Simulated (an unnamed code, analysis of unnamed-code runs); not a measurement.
# V_H in monolayer AlHO2: energy, spin and levels

Question: what does V_H cost in monolayer AlHO2, which spin state does it take, and where do its states lie against the vacuum level? Model: a cell of 96 host atoms with 1 H taken out, with vacuum above and below.

Method: plane-wave PAW DFT, PBEsol; supercells relaxed in a periodic cell with vacuum, the primitive cell and the final single points with the Coulomb interaction cut along the normal, in the unnamed code.

This is a report of a sequence of runs, with most program output left out.

**1. The starting structure**

The cell holds 95 atoms: 24 Al, 23 H and 48 O. Cell: a = 11.525 Å, b = 10.978 Å, c = 37.000 Å, α = 90.0°, β = 90.0°, γ = 90.0°. It derives from AlHO2 (AlHO2 monolayer (from Cmc2_1)), repeated 4×3×1. Vacuum lies along c. Nearest the centre at fractional (0.500, 0.437, 0.571): O37 at 0.97 Å, Al34 at 2.43 Å, Al57 at 2.43 Å, O38 at 2.77 Å, O62 at 2.77 Å, H58 at 2.88 Å, H11 at 2.88 Å, O30 at 2.91 Å.

The cell's shortest repeat is 11.0 Å.

**2. The perfect sheet**

One layer is cut from the bulk crystal and relaxed, atoms and in-plane cell, with the Coulomb interaction cut along the normal so that the layer doesn't feel its images.

Input file cell/input.yaml:

```yaml
crystal:
  lattice:
    - [2.876, 0.0, 0.0]
    - [0.0, 3.709, 0.0]
    - [0.0, 0.0, 29.625504]
  atoms:
    - { symbol: Al, position: [0.0, 0.0, 0.4724837] }
    - { symbol: Al, position: [0.5, 0.5, 0.5275163] }
    - { symbol: H, position: [1.0, 0.3696, 0.5949436] }
    - { symbol: H, position: [0.5, 0.8696, 0.4050564] }
    - { symbol: O, position: [1.0, 0.5187, 0.4834324] }
    - { symbol: O, position: [1.0, 0.5156, 0.5694931] }
    - { symbol: O, position: [0.5, 0.0187, 0.5165676] }
    - { symbol: O, position: [0.5, 0.0156, 0.4305069] }
  periodic: [true, true, false]
basis:
  ecutwfc: 420
  xc_grid: 2
hamiltonian:
  xc: pbesol
kpoints:
  mp_grid: { grid: [11, 9, 1] }
scf:
  occupations: { method: fermi_dirac, width: 0.02 }
  max_iter: 60
relax:
  f_tol: 0.005
  max_steps: 60
  cell: {}
output:
  forces: true
checkpoint:
  write: "../cell.run"
  compress: false
  write_wavefunctions: false
  write_every: 100000
```

Command:

```bash
> dft run input.yaml --threads 4 --pin off --max-ram 10362MiB --backend cpu --events-out ev --progress --plain --runs-dir out
```

Run time: 39 s. Hardware: 4 threads of Intel Xeon 6975P-C (Granite Rapids), shared host; peak memory 0.75 GiB; 2.4 min of CPU time.

The in-plane vectors went from 2.876 and 3.709 Å, as in the bulk, to 2.881 and 3.659 Å; the layer is 5.26 Å thick between its outer atoms.

**3. Does the sheet stay flat and symmetric?**

The defect-free supercell is relaxed from atoms displaced by 0.08 Å at random. A buckling or a charge-density wave of the sheet itself would otherwise be counted to the defect.

Input file pristine.relax/input.yaml:

```yaml
crystal:
  lattice:
    - [11.5247454114, 0.0, 0.0]
    - [0.0, 10.9784558243, 0.0]
    - [0.0, 0.0, 17.0]
  atoms:
    - { symbol: Al, position: [0.0, 0.0104609652, 0.4503940074] }
    - { symbol: Al, position: [0.125, 0.1771276319, 0.5496059926] }
    - { symbol: H, position: [0.25, 0.1039978768, 0.6546071189] }
    - { symbol: H, position: [0.125, 0.2706645435, 0.3453928811] }
[... 86 atom lines left out ...]
    - { symbol: H, position: [1.0, 0.7706645435, 0.6546071189] }
    - { symbol: H, position: [0.875, 0.9373312102, 0.3453928811] }
    - { symbol: O, position: [1.0, 0.8432565069, 0.470664396] }
    - { symbol: O, position: [1.0, 0.8435846511, 0.6221314976] }
    - { symbol: O, position: [0.875, 0.6765898402, 0.529335604] }
    - { symbol: O, position: [0.875, 0.6769179844, 0.3778685024] }
basis:
  ecutwfc: 420
  xc_grid: 2
hamiltonian:
  xc: pbesol
kpoints:
  mp_grid: { grid: [1, 1, 1] }
scf:
  occupations: { method: fermi_dirac, width: 0.01 }
  max_iter: 60
output:
  forces: true
relax:
  f_tol: 0.015
  max_steps: 100
  random_displacement: { amplitude: 0.08, seed: 4727 }
```

Run time: 29 s. Hardware: 4 threads; peak memory 2.1 GiB; 1.7 min of CPU time.

At the zone centre alone the symmetric supercell lies within 1 meV an atom of the primitive cell's dense mesh.

It returns to the energy of the symmetric cell, so the symmetric sheet is kept as the host.

**4. Band edges against the vacuum level**

With the interaction cut along the normal, the potential far from the sheet is the zero of energy, so band edges and defect states of different cells share one scale, as long as a cell has no dipole along the normal.

Input file host/input.yaml:

```yaml
crystal:
  lattice:
    - [2.8811863529, 0.0, 0.0]
    - [0.0, 3.6594852748, 0.0]
    - [0.0, 0.0, 37.0]
  atoms:
    - { symbol: Al, position: [0.0, 0.0313828956, 0.4772080575] }
    - { symbol: Al, position: [0.5, 0.5313828956, 0.5227919425] }
    - { symbol: H, position: [1.0, 0.3119936305, 0.5710357033] }
    - { symbol: H, position: [0.5, 0.8119936305, 0.4289642967] }
    - { symbol: O, position: [1.0, 0.5297695207, 0.4865214792] }
    - { symbol: O, position: [1.0, 0.5307539532, 0.5561144719] }
    - { symbol: O, position: [0.5, 0.0297695207, 0.5134785208] }
    - { symbol: O, position: [0.5, 0.0307539532, 0.4438855281] }
  periodic: [true, true, false]
basis:
  ecutwfc: 420
  xc_grid: 2
hamiltonian:
  xc: pbesol
kpoints:
  mp_grid: { grid: [4, 3, 1] }
  band_path: { path: [VBM, CBM], npoints: 1 }
scf:
  occupations: { method: fixed }
  max_iter: 60
output:
  forces: true
  eigenvalues: true
  write_potential: true
  volumetric_format: npy
```

Elapsed: 3.9 s, on 4 threads; peak memory 0.62 GiB.

The band edges were searched for over the zone, on the density of this mesh. The valence top lies 5.71 eV and the conduction bottom 1.36 eV below the vacuum level: a gap of 4.35 eV.

**5. Relaxing the neutral defect**

Atoms start from random displacements, so no symmetry is imposed. The relaxation runs in a plain periodic cell, 19 Å high against 37 Å with the cut-off, with 14 Å between the perfect sheet and its image; that is cheaper, but a defect with a dipole feels the field of its images there. The electron count is odd, and the moment is held at 1 μB.

Input file q0_M1.relax/input.yaml:

```yaml
crystal:
  lattice:
    - [11.52474541, 0.0, 0.0]
    - [0.0, 10.97845582, 0.0]
    - [0.0, 0.0, 19.0]
  atoms:
    - { symbol: Al, position: [0.0, 0.01046097, 0.45561569] }
    - { symbol: Al, position: [0.125, 0.17712763, 0.54438431] }
    - { symbol: H, position: [0.25, 0.10399788, 0.63833269] }
[... 1 atom line left out ...]
    - { symbol: O, position: [0.25, 0.17658984, 0.47375235] }
    - { symbol: O, position: [0.25, 0.17691798, 0.60927555] }
[... 3 atom lines left out ...]
    - { symbol: Al, position: [0.125, 0.51046097, 0.54438431] }
    - { symbol: H, position: [0.25, 0.43733121, 0.63833269] }
[... 1 atom line left out ...]
    - { symbol: O, position: [0.25, 0.50992317, 0.47375235] }
    - { symbol: O, position: [0.25, 0.51025132, 0.60927555] }
    - { symbol: O, position: [0.125, 0.34325651, 0.52624765] }
[... 3 atom lines left out ...]
    - { symbol: H, position: [0.25, 0.77066454, 0.63833269] }
[... 2 atom lines left out ...]
    - { symbol: O, position: [0.25, 0.84358465, 0.60927555] }
[... 3 atom lines left out ...]
    - { symbol: Al, position: [0.375, 0.17712763, 0.54438431] }
    - { symbol: H, position: [0.5, 0.10399788, 0.63833269] }
[... 1 atom line left out ...]
    - { symbol: O, position: [0.5, 0.17658984, 0.47375235] }
    - { symbol: O, position: [0.5, 0.17691798, 0.60927555] }
[... 2 atom lines left out ...]
    - { symbol: Al, position: [0.25, 0.3437943, 0.45561569] }
    - { symbol: Al, position: [0.375, 0.51046097, 0.54438431] }
[... 1 atom line left out ...]
    - { symbol: O, position: [0.5, 0.50992317, 0.47375235] }
    - { symbol: O, position: [0.5, 0.51025132, 0.60927555] }
    - { symbol: O, position: [0.375, 0.34325651, 0.52624765] }
    - { symbol: O, position: [0.375, 0.34358465, 0.39072445] }
    - { symbol: Al, position: [0.25, 0.67712763, 0.45561569] }
    - { symbol: Al, position: [0.375, 0.8437943, 0.54438431] }
    - { symbol: H, position: [0.5, 0.77066454, 0.63833269] }
[... 2 atom lines left out ...]
    - { symbol: O, position: [0.5, 0.84358465, 0.60927555] }
    - { symbol: O, position: [0.375, 0.67658984, 0.52624765] }
[... 2 atom lines left out ...]
    - { symbol: Al, position: [0.625, 0.17712763, 0.54438431] }
    - { symbol: H, position: [0.75, 0.10399788, 0.63833269] }
[... 1 atom line left out ...]
    - { symbol: O, position: [0.75, 0.17658984, 0.47375235] }
    - { symbol: O, position: [0.75, 0.17691798, 0.60927555] }
[... 2 atom lines left out ...]
    - { symbol: Al, position: [0.5, 0.3437943, 0.45561569] }
    - { symbol: Al, position: [0.625, 0.51046097, 0.54438431] }
    - { symbol: H, position: [0.75, 0.43733121, 0.63833269] }
[... 1 atom line left out ...]
    - { symbol: O, position: [0.75, 0.50992317, 0.47375235] }
    - { symbol: O, position: [0.75, 0.51025132, 0.60927555] }
    - { symbol: O, position: [0.625, 0.34325651, 0.52624765] }
    - { symbol: O, position: [0.625, 0.34358465, 0.39072445] }
    - { symbol: Al, position: [0.5, 0.67712763, 0.45561569] }
    - { symbol: Al, position: [0.625, 0.8437943, 0.54438431] }
    - { symbol: H, position: [0.75, 0.77066454, 0.63833269] }
[... 2 atom lines left out ...]
    - { symbol: O, position: [0.75, 0.84358465, 0.60927555] }
    - { symbol: O, position: [0.625, 0.67658984, 0.52624765] }
[... 9 atom lines left out ...]
    - { symbol: Al, position: [0.75, 0.3437943, 0.45561569] }
    - { symbol: Al, position: [0.875, 0.51046097, 0.54438431] }
[... 4 atom lines left out ...]
    - { symbol: O, position: [0.875, 0.34325651, 0.52624765] }
[... 1 atom line left out ...]
    - { symbol: Al, position: [0.75, 0.67712763, 0.45561569] }
[... 6 atom lines left out ...]
    - { symbol: O, position: [0.875, 0.67691798, 0.39072445] }
basis:
  ecutwfc: 420
  xc_grid: 2
hamiltonian:
  xc: pbesol
kpoints:
  mp_grid: { grid: [1, 1, 1] }
magnetization:
  spin_polarized: true
  initial_magnetization: 1
  spin_locking: { lock_magnetization: hard }
scf:
  occupations: { method: fixed }
  max_iter: 60
output:
  forces: true
relax:
  f_tol: 0.02
  max_steps: 80
  random_displacement: { amplitude: 0.03, seed: 4677 }
```

Elapsed: 2.5 min, on 4 threads; peak memory 3.4 GiB.

In the next tables energies count from the displaced start, and moves from the positions in the input.

The steps of the relaxation:

```csv
step,energy less that of the first step (eV),largest force component (eV/Å)
1,0.0000,1.7186
2,-0.6333,0.6600
3,-0.8254,0.2273
4,-0.8428,0.3236
5,-0.8602,0.3044
6,-0.8878,0.0526
7,-0.8878,0.0530
8,-0.8915,0.0208
9,-0.8919,0.0067
```

The atoms that moved most (Å, from the sites as typed, ahead of the random displacement):

```csv
atom,dx,dy,dz,length
O37,0.000,0.157,-0.068,0.171
H58,-0.040,0.076,0.057,0.102
H11,0.040,0.075,0.056,0.102
H27,0.000,-0.076,-0.034,0.084
O30,0.000,-0.051,0.004,0.051
O36,0.000,-0.004,-0.049,0.050
H50,-0.003,0.028,0.038,0.047
H28,-0.009,-0.037,0.026,0.046
```

Neighbours of the ideal centre at the end:

```csv
atom,distance (Å)
O37,1.141
Al34,2.432
Al57,2.433
O38,2.753
O62,2.754
H11,2.842
H58,2.844
O30,2.960
```

With the common shift of the atoms taken out, the largest displacement is 0.17 Å, and the sheet with its defect is 0.07 Å thicker than the perfect one.

**6. Energies and states on the vacuum scale**

Single points with the cut-off give energies without the images along the normal, and levels against the vacuum; the images in the plane remain.

The cell differs from the one that the last finished run ended in (c 19.000 → 37.000 Å).

Input file q0_M1.point.pbesol/input.yaml:

```yaml
crystal:
  lattice:
    - [11.52474541, 0.0, 0.0]
    - [0.0, 10.97845582, 0.0]
    - [0.0, 0.0, 37.0]
  atoms:
    - { symbol: Al, position: [7.374e-05, 0.01038847, 0.47726515] }
    - { symbol: Al, position: [0.12519204, 0.17691178, 0.52301848] }
[... 8 atom lines left out ...]
    - { symbol: H, position: [0.25353677, 0.44427843, 0.57255038] }
[... 22 atom lines left out ...]
    - { symbol: Al, position: [0.37507753, 0.51027823, 0.52269151] }
[... 2 atom lines left out ...]
    - { symbol: O, position: [0.50008432, 0.52464053, 0.55428328] }
    - { symbol: O, position: [0.37626681, 0.34363038, 0.51378943] }
[... 18 atom lines left out ...]
    - { symbol: Al, position: [0.62507888, 0.51025614, 0.52269742] }
[... 4 atom lines left out ...]
    - { symbol: O, position: [0.62389022, 0.34363075, 0.51378886] }
[... 32 atom lines left out ...]
    - { symbol: O, position: [0.87551832, 0.67616883, 0.44366224] }
  periodic: [true, true, false]
basis:
  ecutwfc: 420
  xc_grid: 2
hamiltonian:
  xc: pbesol
kpoints:
  mp_grid: { grid: [1, 1, 1] }
magnetization:
  spin_polarized: true
  initial_magnetization: 1
  spin_locking: { lock_magnetization: hard }
scf:
  occupations: { method: fixed }
  max_iter: 60
output:
  forces: true
  eigenvalues: true
  eigenstates: { localisation: true }
  populations: true
  band_densities: [{ bands: [v1, v1] }, { bands: [c1, c1] }]
  dos: { e_range: [-4, 4], de: 0.05, method: smearing }
  write_density: true
  write_potential: true
  volumetric_format: npy
checkpoint:
  write: "../q0_M1.point.pbesol.run"
  compress: false
  write_wavefunctions: false
  write_every: 100000
```

It took 90 s on 4 threads; peak memory 7 GiB; 5.8 min of CPU time.

With the cut-off the largest force on the relaxed structure is 0.015 eV/Å, so the structure stays at rest.

From eigenstates.tsv, first k-point; energies on the run's zero. The participation number counts the atoms that a state is spread over, of 95; bands count from 0.

```csv
spin,band,energy (eV),occupation,participation,largest share on,share
down,185,-6.548,1.00,26.7,O29,0.08
down,186,-6.530,1.00,26.9,O36,0.08
down,187,-6.530,1.00,18.3,O30,0.17
down,188,-6.503,1.00,29.9,O70,0.06
down,189,-6.236,1.00,3.3,O37,0.46
down,190,-5.786,1.00,28.1,O36,0.04
down,191,-5.584,0.00,2.0,O37,0.69
down,192,-1.383,0.00,41.5,H20,0.04
down,193,-0.908,0.00,33.0,H90,0.06
down,194,-0.160,0.00,29.6,H43,0.05
down,195,-0.148,0.00,23.4,H67,0.09
up,186,-6.558,1.00,19.5,O92,0.12
up,187,-6.549,1.00,40.3,O6,0.06
up,188,-6.536,1.00,16.3,O30,0.19
up,189,-6.535,1.00,17.5,O36,0.14
up,190,-6.428,1.00,8.6,O36,0.25
up,191,-5.801,1.00,28.0,O36,0.04
up,192,-1.386,0.00,41.7,H20,0.04
up,193,-0.911,0.00,33.2,H90,0.06
up,194,-0.161,0.00,29.7,H43,0.05
up,195,-0.150,0.00,23.7,H67,0.09
up,196,-0.073,0.00,18.0,H35,0.12
```

Under PBEsol at the zone centre alone, the highest filled state is spin down, spread over 28 of 95 atoms, and the lowest empty one, 0.20 eV above it, is spin down, spread over 2 of 95 atoms.

Löwdin populations of the atoms near the centre, and their excess over far atoms of the same element, which can also hold differences between inequivalent host sites (the log counts sites from 0):

```csv
atom,distance from the centre (Å),electrons,excess
O37,1.14,6.515,-0.247
Al34,2.43,1.722,0.002
Al57,2.43,1.722,0.002
O38,2.75,6.798,0.036
O62,2.75,6.798,0.036
H11,2.84,0.586,-0.006
H58,2.84,0.586,-0.006
O30,2.96,6.724,-0.038
```

The largest moments in the atoms' spheres: O37 0.61, O70 0.06, O46 0.06, O38 0.02, O62 0.02, O36 0.01 μB.

(Continued in part 2 of 2.)

[Logs are printed without paths, hosts, clocks, repeated set-up lines and the standing remarks that a program may print on its own settings, such as how far it seeks lower states.]

[Hosts, paths, dates, database ids (printed as entryN), source tags and the programs' standing remarks are cut or masked in the printed files.]

[Maps of the electrostatic potential energy from the unnamed code leave out the sawtooth potential of an applied field or a dipole correction, so their vacuum need not be flat.]
